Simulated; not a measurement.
# AlRu (Pm-3m): energy less the reference against volume, fitted and tested on a withheld row

System: AlRu (Pm-3m), 1 Al and 1 Ru in the cell. From the study “Phonons of AlRu (Pm-3m) against volume”.

Method: DFT LDA, scalar-relativistic, plane waves, PAW; PAW set soft_1. Settings shared by all rows: cutoff 420 eV. The runs are without spin polarisation, although the cell has an odd electron count. The PAW files were made for PBE; the program adapts parts of them to the functional of the run, but their partial waves stay those of PBE, an approximation that was not tested in this session. Only the zone centre was solved, so an instability at another wavevector cannot show here.

Each row is one cell with its response, relaxed at fixed volume as far as symmetry leaves anything free; energies are extrapolated to zero smearing, and E0 is that at rest; shape and atoms are relaxed in each cell where symmetry leaves them free; all runs use 16×16×16 k points and Methfessel-Paxton smearing of 0.2 eV.

Results; the value marked ? is withheld:

| volume (Å³/atom) | energy less the reference (meV/atom) |
| --- | --- |
| 11.595 | 112.5 |
| 11.853 | 69.3 |
| 12.111 | 37.5 |
| 12.368 | 16.1 |
| 12.626 | 3.9 |
| 12.755 | ? |
| 12.884 | 0.0 |
| 13.141 | 3.6 |
| 13.399 | 13.9 |
| 13.657 | 30.3 |

**Question.** What energy less the reference should the row at volume = 12.755 Å³/atom hold? Fit a suitable law to the other rows.

**Law.** Energy against volume follows the Birch–Murnaghan form, which is a polynomial in the Eulerian strain: third order, a cubic in t = (V/12.755)^(−2/3) − 1. In symbols, E = c0 + c1 t + c2 t² + c3 t³, with energy less the reference in meV/atom.

**Fit.** Least squares on 9 rows gives c0 = 0.96389, c1 = 286.012, c2 = 21348.3 and c3 = 2917.19.

| volume (Å³/atom) | t | computed | fit | computed − fit |
| --- | --- | --- | --- | --- |
| 11.595 | 0.06563 | 112.5 | 112.51 | -0.01 |
| 11.853 | 0.05011 | 69.3 | 69.27 | 0.03 |
| 12.111 | 0.035143 | 37.5 | 37.51 | -0.01 |
| 12.368 | 0.020753 | 16.1 | 16.12 | -0.02 |
| 12.626 | 0.0067998 | 3.9 | 3.90 | 0.00 |
| 12.884 | -0.0066861 | 0.0 | 0.01 | -0.01 |
| 13.141 | -0.01968 | 3.6 | 3.58 | 0.02 |
| 13.399 | -0.032305 | 13.9 | 13.90 | 0.00 |
| 13.657 | -0.044531 | 30.3 | 30.30 | 0.00 |

The slope vanishes at t = -0.006708, so the minimum lies at V = 12.755 × (1 + t)^(−3/2) = 12.88 Å³/atom. There B = V d²E/dV² = (4/9)(1 + t)² (d²E/dt²) / V = 232 GPa.

**Prediction.** At volume = 12.755 Å³/atom, t = 0, so the law predicts 0.96 meV/atom. The computed value is 1.0 meV/atom, within one unit of its last digit of the prediction. The row lies between fitted rows, so this is an interpolation. The miss is of the size of the rounding of the printed values.

Wall times in the study that this comes from, which may hold more runs than are used here (LDA, AlRu, 2 atoms, cutoff 420 eV), all on 4 threads of Arm Neoverse V1, shared host:

| run | k-mesh | runs | wall time |
| --- | --- | --- | --- |
| cell relaxation | 6×6×6 | 1 | 1.1 s |
| cell relaxation | 14×14×14 | 1 | 2.8 s |
| cell relaxation | 16×16×16 | 1 | 2.8 s |
| DFPT phonons | 16×16×16 | 10 | 8.6 to 11 s each |
| SCF | 16×16×16 | 9 | 0.93 to 1.5 s each |

[Hosts, paths, dates, database ids (printed as entryN), source tags and the programs' standing remarks are cut or masked in the printed files.]
